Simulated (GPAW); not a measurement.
# A GW run on CuI (Marshite) in GPAW, with inputs changed

What do changed inputs do to GW on CuI (Marshite)?

Method: PBE and many-body steps on it, plane waves, in GPAW 26.7.0.

This is a report of a sequence of runs, with most program output left out.

The database entry behind the starting cell differs from later determinations by our own check (about 0.15 % long (mineral sample)), so it need not match the best structure at ambient conditions.

**1. The structure**

The structure is cubic, space group F-43m (No. 216). Conventional cell: a = 6.063 Å, b = 6.063 Å, c = 6.063 Å, α = 90.00°, β = 90.00°, γ = 90.00°. Nearest to Cu lie 4 I at 2.63 Å. Nearest to I lie 4 Cu at 2.63 Å. Farther neighbours and most contacts between anions are not listed.

Structure file:

```cif
data_structure
_symmetry_space_group_name_H-M 'P 1'
_symmetry_Int_Tables_number 1
_cell_length_a 4.2872
_cell_length_b 4.2872
_cell_length_c 4.2872
_cell_angle_alpha 60.000
_cell_angle_beta 60.000
_cell_angle_gamma 60.000
_cell_volume 55.72
loop_
_atom_site_label
_atom_site_type_symbol
_atom_site_fract_x
_atom_site_fract_y
_atom_site_fract_z
_atom_site_occupancy
Cu1 Cu 0.25000 0.25000 0.25000 1
I2 I 0.00000 0.00000 0.00000 1
```

The cell and positions come from the Crystallography Open Database and are kept as given unless a step says otherwise. Spin-orbit coupling is left out unless a step names it.

**2. Base**

This step: GPAW 26.7.0; G0W0 on PBE, plane waves, PAW.

G0W0 replaces the xc potential by the self-energy, built once from these orbitals. Only a window of levels is corrected, while the sums run over the empty bands that the input names.

Input file run.py:

```python
import json
import numpy as np
from gpaw.mpi import world
from gpaw.response.g0w0 import G0W0

gw = G0W0('full.gpw',
    filename='gw',
    kpts=[0],
    bands=(7, 11),
    ecut=150,
    nbands=232,
    integrate_gamma='WS',
    ppa=True)
gw.calculate()
res = {mode: {k: v for k, v in r.items() if k != 'sigma_eskwn'}
       for mode, r in gw.all_results.items()}

if world.rank == 0:
    with open('result.json', 'w') as f:
        json.dump(res, f, default=lambda x: x.tolist())
```

Run with:

```bash
mpirun -n 4 gpaw python run.py
```

The job ended after 56 s (4 MPI ranks of Intel Xeon Platinum 8488C (Sapphire Rapids), shared host; peak memory 1.5 GiB).

This step gave:

- G0W0 gap on the points computed: 2.027 eV
- least direct G0W0 gap on the computed points: 2.027 eV
- Z at the valence top: 0.7398
- Z at the conduction bottom: 0.8118
- starting gap on the mesh: 1.138 eV
- k of the valence top: 0, 0, 0
- k of the conduction bottom: 0, 0, 0

The gap on the mesh goes from 1.14 eV to 2.03 eV, a correction of +0.89 eV.

**3. Treatment of q = 0**

Edit run.py of step 2 so:

```diff
@@ -11,3 +11,3 @@
     nbands=232,
-    integrate_gamma='WS',
+    integrate_gamma='reciprocal',
     ppa=True)
```

Run with:

```bash
mpirun -n 4 gpaw python run.py
```

Wall time 56 s (4 MPI ranks); peak memory 1.5 GiB.

This step gave:

- G0W0 gap on the points computed: 2.322 eV
- least direct G0W0 gap on the computed points: 2.322 eV
- Z at the valence top: 0.7469
- Z at the conduction bottom: 0.8197
- starting gap on the mesh: 1.138 eV
- k of the valence top: 0, 0, 0
- k of the conduction bottom: 0, 0, 0

Against G0W0 in GPAW (4×4×4 mesh, 232 bands, screening to 150 eV, Godby-Needs plasmon pole), the gap moves by +0.295 eV.

**4. Fit frequency of the plasmon pole**

Edit run.py of step 3 so:

```diff
@@ -11,4 +11,5 @@
     nbands=232,
-    integrate_gamma='reciprocal',
-    ppa=True)
+    integrate_gamma='WS',
+    ppa=True,
+    E0=5.0)
 gw.calculate()
```

Run with:

```bash
mpirun -n 4 gpaw python run.py
```

It took 55 s on 4 MPI ranks; peak memory 1.4 GiB; 3.7 min of CPU time.

This step gave:

| Property | Result |
| --- | --- |
| G0W0 gap on the points computed | 2.114 eV |
| least direct G0W0 gap on the computed points | 2.114 eV |
| starting gap on the mesh | 1.138 eV |
| k of the valence top | 0, 0, 0 |
| k of the conduction bottom | 0, 0, 0 |

Against G0W0 in GPAW (4×4×4 mesh, 232 bands, screening to 150 eV, Godby-Needs plasmon pole), the gap moves by +0.087 eV.

**5. Fewer bands**

Edit run.py of step 4 so:

```diff
@@ -10,6 +10,5 @@
     ecut=150,
-    nbands=232,
+    nbands=19,
     integrate_gamma='WS',
-    ppa=True,
-    E0=5.0)
+    ppa=True)
 gw.calculate()
```

Run with:

```bash
mpirun -n 4 gpaw python run.py
```

The job ended after 9.8 s (4 MPI ranks; peak memory 1.1 GiB).

Numbers from this step:

| Quantity | Value |
| --- | --- |
| G0W0 gap on the points computed | 2.508 eV |
| least direct G0W0 gap on the computed points | 2.508 eV |
| Z at the valence top | 0.7125 |
| Z at the conduction bottom | 0.8179 |
| starting gap on the mesh | 1.138 eV |
| k of the valence top | 0, 0, 0 |
| k of the conduction bottom | 0, 0, 0 |

**6. Low response cutoff**

Edit run.py of step 5 so:

```diff
@@ -9,4 +9,4 @@
     bands=(7, 11),
-    ecut=150,
-    nbands=19,
+    ecut=20,
+    nbands=232,
     integrate_gamma='WS',
```

Run with:

```bash
mpirun -n 4 gpaw python run.py
```

It took 29 s on 4 MPI ranks; peak memory 1.4 GiB.

This step gave:

* G0W0 gap on the points computed: 3.620 eV
* least direct G0W0 gap on the computed points: 3.620 eV
* Z at the valence top: 0.7898
* Z at the conduction bottom: 0.8206
* starting gap on the mesh: 1.138 eV
* k of the valence top: 0, 0, 0
* k of the conduction bottom: 0, 0, 0

**7. Response cutoff of 2 eV**

Edit run.py of step 6 so:

```diff
@@ -9,4 +9,4 @@
     bands=(7, 11),
-    ecut=20,
-    nbands=232,
+    ecut=2,
+    nbands=29,
     integrate_gamma='WS',
```

Run with:

```bash
mpirun -n 4 gpaw python run.py
```

It took 14 s on 4 MPI ranks; peak memory 1.1 GiB.

The run stopped with an error after 14 s.

The program's words: ValueError: zero-size array to reduction operation maximum which has no identity

The fault put into this input: response cutoff of 2 eV.

**8. Point outside the list**

Edit run.py of step 7 so:

```diff
@@ -7,6 +7,6 @@
     filename='gw',
-    kpts=[0],
+    kpts=[13],
     bands=(7, 11),
-    ecut=2,
-    nbands=29,
+    ecut=150,
+    nbands=232,
     integrate_gamma='WS',
```

Run with:

```bash
mpirun -n 4 gpaw python run.py
```

The job ended after 12 s (4 MPI ranks; peak memory 0.59 GiB).

The run stopped with an error after 12 s.

The program's words: IndexError: index 13 is out of bounds for axis 0 with size 8

The fault put into this input: point outside the list.

**9. The runs together**

Times are wall times on 4 MPI ranks of Intel Xeon Platinum 8488C (Sapphire Rapids), shared host, good to a factor of about two.

```csv
run,mesh,bands,screening cutoff (eV),DFT gap (eV),gap on the mesh (eV),direct (eV),time
base,4×4×4,232,150,1.138,2.027,2.027,56 s
treatment of q = 0,4×4×4,232,150,1.138,2.322,2.322,56 s
fit frequency of the plasmon pole,4×4×4,232,150,1.138,2.114,2.114,55 s
fewer bands,4×4×4,19,150,1.138,2.508,2.508,9.8 s
low response cutoff,4×4×4,232,20,1.138,3.620,3.620,29 s
```

**10. Outcome**

- base: 2.027 eV
- treatment of q = 0: 2.322 eV
- fit frequency of the plasmon pole: 2.114 eV
- fewer bands: 2.508 eV
- low response cutoff: 3.620 eV
- known limits: not at the basis limit; d shell near the gap, gap tends to lie low; no spin-orbit coupling

What this shows: Treatment of q = 0: +0.295 eV against base (keys changed: integrate_gamma). Fit frequency of the plasmon pole: +0.087 eV against base (keys changed: E0). Fewer bands: +0.481 eV against base (keys changed: nbands). Low response cutoff: +1.593 eV against base (keys changed: ecut_chi). Bands and cutoff are finite, so the gap is not at the basis limit. The miss can reach some tenths of an eV and take either sign; the mesh is an error of its own. These stock PAW sets were not made for GW; the filled d or f shell of I lies in the frozen core, which bears on start and correction. In the G0W0 runs levels were corrected at 1 k point alone, so a gap called «on the mesh» is the least over those, and an edge elsewhere would be missed. A d shell, filled or nearly so, lies near the gap. One-shot GW converges very slowly in bands there, not always from below, and on a semilocal start the gap tends to come out low; starts rich in exact exchange can overshoot instead. The many-body steps are scalar-relativistic: spin-orbit coupling is not in them.

[Paths, hosts, dates, memory and timing lines, banners, echoed tables and standing remarks are left out of the program output.]

[Logs are printed without paths, hosts, clocks, repeated set-up lines and the standing remarks that a program may print on its own settings, such as how far it seeks lower states.]

[Runs of the session that timed out or met a known fault of the program may be left out.]

[Hosts, paths, dates, database ids (printed as entryN), source tags and the programs' standing remarks are cut or masked in the printed files.]
